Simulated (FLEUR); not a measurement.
# KCrF3: moments or none

Wanted: the moments of KCrF3 and the energy gained by spin polarisation.

Program: FLEUR MaX-R8.1. Level of theory: PBE with U = 4.4 eV, J = 0.9 eV on Cr d; all-electron FLAPW, Dirac cores, scalar-relativistic bands. Results are calculated unless marked as measured.

Report form: the programs' logs are mostly left out.

### 1. The starting structure

Symmetry: P4/mmm, No. 123, tetragonal system. The conventional cell has a = 4.094 Å, b = 4.094 Å, c = 4.601 Å, α = 90.00°, β = 90.00°, γ = 90.00°. K has 12 F at 2.89 to 3.08 Å nearest. Nearest to Cr lie 6 F at 2.05 to 2.30 Å. Nearest to F lie 2 Cr at 2.30 Å and 4 K at 2.89 Å. Nearest to F lie 2 Cr at 2.05 Å and 4 K at 3.08 Å. Farther neighbours and most contacts between anions are not listed.

As a file:

```
K Cr F
1.0
     4.09361    0.00000    0.00000
     0.00000    4.09361    0.00000
     0.00000    0.00000    4.60064
K Cr F
1 1 3
Cartesian
  2.0468 2.0468 2.3003
  0.0000 0.0000 0.0000
  0.0000 0.0000 2.3003
  0.0000 2.0468 0.0000
  2.0468 0.0000 0.0000
```

The cell comes from a database of computed structures and need not be the stable phase.

### 2. Order 1, typed as ferro +

The parallel start comes first: it shows whether parallel moments hold. The U counters the self-interaction that shrinks the moments of a localised shell.

inpgen writes inp.xml from crystal.txt; cutoffs, mixing, functional, smearing and local orbitals are then set in the file. The k list default-1 (kpts.xml, not shown) is a Γ-centred 6×6×6 mesh; where the ranks do not divide the number of points, some are split in two of half the weight.

Input file inp.xml:

```
<?xml version="1.0" encoding="UTF-8" standalone="no"?>
<fleurInput fleurInputVersion="0.39">
   <comment>
      KCrF3
   </comment>
   <calculationSetup>
      <cutoffs Kmax="4.4" Gmax="13.2" GmaxXC="13.2" numbands="0"/>
      <scfLoop itmax="130" minDistance="0.0001" maxIterBroyd="15" imix="Anderson" alpha="0.05" precondParam="0.0" spinf="2.0" sdNocoIR="T"/>
      <coreElectrons ctail="T" frcor="F" kcrel="0" coretail_lmax="0"/>
      <xcFunctional name="pbe" relativisticCorrections="F"/>
      <magnetism jspins="2"/>
      <soc l_soc="F" theta="0.0" phi="0.0" spav="F"/>
      <expertModes spex="0" secvar="F"/>
      <geometryOptimization l_f="F" forcealpha="1.0" forcemix="BFGS" epsdisp="0.00001" epsforce="0.00001"/>
      <ldaU l_linMix="F" mixParam="0.05" spinf="1.0"/>
   </calculationSetup>
   <cell>
      <bzIntegration valenceElectrons="44.0" mode="hist" fermiSmearingEnergy="0.00183747">
         <kPointListSelection listName="default-1"/>
         <xi:include xmlns:xi="http://www.w3.org/2001/XInclude" href="kpts.xml"> </xi:include>
      </bzIntegration>
      <xi:include xmlns:xi="http://www.w3.org/2001/XInclude" href="sym.xml"> </xi:include>
      <bulkLattice scale="1.0">
         <bravaisMatrix>
            <row-1>    7.7358017609238052     0.0000000000000000     0.0000000000000000</row-1>
            <row-2>    0.0000000000000000     7.7358017609238052     0.0000000000000000</row-2>
            <row-3>    0.0000000000000000     0.0000000000000000     8.6939439287013691</row-3>
         </bravaisMatrix>
      </bulkLattice>
   </cell>
   <atomSpecies>
      <species name="Potassium (K)" element="K" atomicNumber="19">
         <mtSphere radius="2.8" gridPoints="925" logIncrement="0.013"/>
         <atomicCutoffs lmax="10" lnonsphr="8"/>
         <electronConfig flipSpins="F">
            <coreConfig>(1s1/2) (2s1/2) (2p1/2) (2p3/2)</coreConfig>
            <valenceConfig>(3s1/2) (3p1/2) (3p3/2) (4s1/2)</valenceConfig>
            <stateOccupation state="(4s1/2)" spinUp="0.500000" spinDown="0.500000"/>
         </electronConfig>
         <energyParameters s="4" p="4" d="3" f="4"/>
         <lo type="SCLO" l="0" n="3" eDeriv="0"/>
         <lo type="SCLO" l="1" n="3" eDeriv="0"/>
      </species>
      <species name="Chromium (3.000" element="Cr" atomicNumber="24">
         <mtSphere radius="2.41" gridPoints="797" logIncrement="0.015"/>
         <atomicCutoffs lmax="10" lnonsphr="8"/>
         <electronConfig flipSpins="F">
            <coreConfig>(1s1/2) (2s1/2) (2p1/2) (2p3/2)</coreConfig>
            <valenceConfig>(3s1/2) (3p1/2) (3p3/2) (4s1/2) (3d3/2) (3d5/2)</valenceConfig>
            <stateOccupation state="(4s1/2)" spinUp="0.5" spinDown="0.5"/>
            <stateOccupation state="(3d3/2)" spinUp="1.0" spinDown="1.0"/>
            <stateOccupation state="(3d5/2)" spinUp="3.0" spinDown="0.0"/>
         </electronConfig>
         <energyParameters s="4" p="4" d="3" f="4"/>
         <ldaU l="2" U="4.4" J="0.9" l_amf="F"/>
         <lo type="SCLO" l="0" n="3" eDeriv="0"/>
         <lo type="SCLO" l="1" n="3" eDeriv="0"/>
      </species>
      <species name="Fluorine (F)" element="F" atomicNumber="9">
         <mtSphere radius="1.36" gridPoints="451" logIncrement="0.024"/>
         <atomicCutoffs lmax="6" lnonsphr="4"/>
         <electronConfig flipSpins="F">
            <coreConfig>(1s1/2)</coreConfig>
            <valenceConfig>(2s1/2) (2p1/2) (2p3/2)</valenceConfig>
            <stateOccupation state="(2p1/2)" spinUp="0.833333" spinDown="0.833333"/>
            <stateOccupation state="(2p3/2)" spinUp="1.666667" spinDown="1.666667"/>
         </electronConfig>
         <energyParameters s="2" p="2" d="3" f="4"/>
      </species>
   </atomSpecies>
   <atomGroups>
      <atomGroup species="Potassium (K)">
         <relPos label="                   1">1.000/2.000 1.000/2.000 1.000/2.000</relPos>
         <force calculate="T" relaxXYZ="TTT"/>
      </atomGroup>
      <atomGroup species="Chromium (3.000">
         <relPos label="                   2">.0000000000 .0000000000 .0000000000</relPos>
         <force calculate="T" relaxXYZ="TTT"/>
      </atomGroup>
      <atomGroup species="Fluorine (F)">
         <relPos label="                   3">.0000000000 .0000000000 1.000/2.000</relPos>
         <force calculate="T" relaxXYZ="TTT"/>
      </atomGroup>
      <atomGroup species="Fluorine (F)">
         <relPos label="                   4">.0000000000 1.000/2.000 .0000000000</relPos>
         <relPos label="                   5">1.000/2.000 .0000000000 .0000000000</relPos>
         <force calculate="T" relaxXYZ="TTT"/>
      </atomGroup>
   </atomGroups>
   <output dos="F" band="F" slice="F">
      <bandDOS minEnergy="-.5*Htr" maxEnergy="0.5*Htr" sigma="0.015" storeEVData="T"/>
      <plotting iplot="0" polar="F">
         <plot TwoD="T" vec1="  1.0  0.0  0.0" vec2="  0.0  1.0  0.0" vec3="  0.0  0.0  1.0" zero="  0.0  0.0  0.0" file="plot"/>
      </plotting>
      <moessbauerParams electricFieldGradient="F" isomerShift="F" coreHyperfine="F" valenceHyperfine="F"/>
   </output>
</fleurInput>
```

Input file crystal.txt:

```
KCrF3
&input film=F cartesian=F /
4.09361000000  0.00000000000  0.00000000000
0.00000000000  4.09361000000  0.00000000000
0.00000000000  0.00000000000  4.60063700000
1.8897261246
1.0 1.0 1.0

5
19 0.50000000000  0.50000000000  0.50000000000
24 0.00000000000  0.00000000000  0.00000000000 : 3.000
9 0.00000000000  0.00000000000  0.50000000000
9 0.00000000000  0.50000000000  0.00000000000
9 0.50000000000  0.00000000000  0.00000000000

&kpt div1=6 div2=6 div3=6 gamma=T /
```

Run with:

```sh
OMP_NUM_THREADS=1 inpgen -f crystal.txt > inpgen.log  # inp.xml is then edited as shown
OMP_NUM_THREADS=1 mpirun -n 4 fleur_MPI > fleur.log
```

Elapsed: 2.7 min, on 4 MPI ranks of Arm Neoverse V2, shared host; peak memory 0.39 GiB; 9.9 min of CPU time.

Spin moment in the muffin-tin sphere by atom:

| atom | spin moment in the muffin-tin sphere (μB) |
| --- | --- |
| K1 | 0.00 |
| Cr2 | 3.72 |
| F3 | 0.04 |
| F4 | 0.02 |
| F5 | 0.02 |

Numbers from this step:

```
free energy                                                       : -53138.2465 eV
program's band gap on this mesh (in a metal only a level spacing) : 0.9010 eV
magnetization                                                     : 4 μB
final state                                                       : ferromagnetic
```

After 24 cycles the largest moment stands at 3.72 μB.

### 3. Run 2 (no spin polarisation)

A spinless run shows what the cell costs with no moments; under a U that can hold a penalty on part-filled orbitals beside the lost exchange.

inp.xml: that of step 2 with these lines changed.

```diff
@@ -10,3 +10,3 @@
       <xcFunctional name="pbe" relativisticCorrections="F"/>
-      <magnetism jspins="2"/>
+      <magnetism jspins="1"/>
       <soc l_soc="F" theta="0.0" phi="0.0" spav="F"/>
@@ -43,3 +43,3 @@
       </species>
-      <species name="Chromium (3.000" element="Cr" atomicNumber="24">
+      <species name="Chromium (Cr)" element="Cr" atomicNumber="24">
          <mtSphere radius="2.41" gridPoints="797" logIncrement="0.015"/>
@@ -49,5 +49,5 @@
             <valenceConfig>(3s1/2) (3p1/2) (3p3/2) (4s1/2) (3d3/2) (3d5/2)</valenceConfig>
-            <stateOccupation state="(4s1/2)" spinUp="0.5" spinDown="0.5"/>
-            <stateOccupation state="(3d3/2)" spinUp="1.0" spinDown="1.0"/>
-            <stateOccupation state="(3d5/2)" spinUp="3.0" spinDown="0.0"/>
+            <stateOccupation state="(4s1/2)" spinUp="0.500000" spinDown="0.500000"/>
+            <stateOccupation state="(3d3/2)" spinUp="1.000000" spinDown="1.000000"/>
+            <stateOccupation state="(3d5/2)" spinUp="1.500000" spinDown="1.500000"/>
          </electronConfig>
@@ -75,3 +75,3 @@
       </atomGroup>
-      <atomGroup species="Chromium (3.000">
+      <atomGroup species="Chromium (Cr)">
          <relPos label="                   2">.0000000000 .0000000000 .0000000000</relPos>
```

crystal.txt: that of step 2 with these lines changed.

```diff
@@ -10,3 +10,3 @@
 19 0.50000000000  0.50000000000  0.50000000000
-24 0.00000000000  0.00000000000  0.00000000000 : 3.000
+24 0.00000000000  0.00000000000  0.00000000000
 9 0.00000000000  0.00000000000  0.50000000000
```

The job ended after 96 s (4 MPI ranks; peak memory 0.31 GiB).

This step gave:

```
free energy                                                       : -53134.1683 eV
program's band gap on this mesh (in a metal only a level spacing) : 0.004482 eV
final state                                                       : non-magnetic (no spin polarisation)
```

It lies 4078 meV a seeded atom over the first start.

### 4. Another try

A slip in the input shows what the program catches and what it lets pass.

inp.xml: that of step 2 with these lines changed.

```diff
@@ -7,6 +7,6 @@
       <cutoffs Kmax="4.4" Gmax="13.2" GmaxXC="13.2" numbands="0"/>
-      <scfLoop itmax="130" minDistance="0.0001" maxIterBroyd="15" imix="Anderson" alpha="0.05" precondParam="0.0" spinf="2.0" sdNocoIR="T"/>
+      <scfLoop itmax="50" minDistance="0.0001" maxIterBroyd="15" imix="Anderson" alpha="0.05" precondParam="0.0" spinf="2.0" sdNocoIR="T"/>
       <coreElectrons ctail="T" frcor="F" kcrel="0" coretail_lmax="0"/>
       <xcFunctional name="pbe" relativisticCorrections="F"/>
-      <magnetism jspins="2"/>
+      <magnetism jspins="1" l_noco="T"/>
       <soc l_soc="F" theta="0.0" phi="0.0" spav="F"/>
```

crystal.txt is that of step 2.

It took 2.7 s on 4 MPI ranks; peak memory 0.11 GiB.

The program refused the input before any cycle.

The program's message: “l_noco=T requires jspins=2”

The fault in the input: non-collinear spins with one spin channel.

Non-collinear spins need jspins = 2.

### 5. Ranking

Free energies are divided by the number of seeded atoms.

Orders:

| start | final state | typed order kept | energy over the lowest (meV a seeded atom) | largest sphere moment (μB) | net moment (μB a primitive cell) | mesh matched | CPU time (s) |
| --- | --- | --- | --- | --- | --- | --- | --- |
| ferro + | ferromagnetic | yes | 0 | 3.719 | 4 | yes | 594.2 |
| no spin polarisation | non-magnetic | - | 4078 | 0 | 0 | yes | 337.6 |

### 6. Spin–orbit coupling, moments along [001]

Spin–orbit coupling ties the spins to the lattice and lets orbital moments form.

A new self-consistent run of the start ferro +, with the moments along z.

inp.xml: that of step 2 with these lines changed.

```diff
@@ -6,3 +6,3 @@
    <calculationSetup>
-      <cutoffs Kmax="4.4" Gmax="13.2" GmaxXC="13.2" numbands="0"/>
+      <cutoffs Kmax="4.4" Gmax="13.2" GmaxXC="13.2" numbands="144"/>
       <scfLoop itmax="130" minDistance="0.0001" maxIterBroyd="15" imix="Anderson" alpha="0.05" precondParam="0.0" spinf="2.0" sdNocoIR="T"/>
@@ -11,3 +11,3 @@
       <magnetism jspins="2"/>
-      <soc l_soc="F" theta="0.0" phi="0.0" spav="F"/>
+      <soc l_soc="T" theta="0.0" phi="0.0" spav="F"/>
       <expertModes spex="0" secvar="F"/>
```

crystal.txt: that of step 2 with these lines changed.

```diff
@@ -15,2 +15,3 @@
 
+&soc 0.0000000 0.0000000 /
 &kpt div1=6 div2=6 div3=6 gamma=T /
```

Elapsed: 9.9 min, on 4 MPI ranks; peak memory 0.72 GiB; 36 min of CPU time.

Spin moment in the muffin-tin sphere by atom:

| atom | spin moment in the muffin-tin sphere (μB) |
| --- | --- |
| K1 | 0.00 |
| Cr2 | 3.72 |
| F3 | 0.04 |
| F4 | 0.02 |
| F5 | 0.02 |

This step gave:

```yaml
free_energy: -53138.2573 eV
program_s_band_gap_on_this_mesh_in_a_metal_only_a_level_spacing: 0.9016 eV
magnetization: 4.000 μB
final_state: ferromagnetic
orbital_moment_along_the_spin: -0.06565 μB
```

Orbital moment in the sphere, along the spin axis by atom:

| atom | orbital moment in the sphere, along the spin axis (μB) |
| --- | --- |
| K1 | 0.0000 |
| Cr2 | -0.0657 |
| F3 | 0.0001 |
| F4 | 0.0010 |
| F5 | 0.0010 |

### 7. Outcome

* lower run: with moments
* largest site spin moment: 3.72 μB
* spinless run over the lowest (under a U no clean measure of the moments): 4078 meV a seeded atom
* orbital moment on the atom of largest spin, along its spin (spin–orbit run): -0.0657 μB

The crystal holds moments, up to 3.72 μB, and the spinless run lies 4078 meV a seeded atom higher. Under a U a spinless run can be left with part-filled orbitals, which the U penalises, or fall into a low-spin state, so its energy is no clean measure of what the moments gain. The orbital moment is antiparallel to the spin. No antiferromagnetic order was tried, so the session says nothing on how the moments order.

[Logs and program files are shortened in this print: banners, set-up blocks, solver, clock and traceback lines can be left out without a mark of their own.]

[Logs are printed without paths, hosts, clocks, repeated set-up lines and the standing remarks that a program may print on its own settings, such as how far it seeks lower states.]

[Hosts, paths, dates, database ids (printed as entryN), source tags and the programs' standing remarks are cut or masked in the printed files.]

[Where a cell is said to come from a database of computed structures, the database is the Materials Project.]
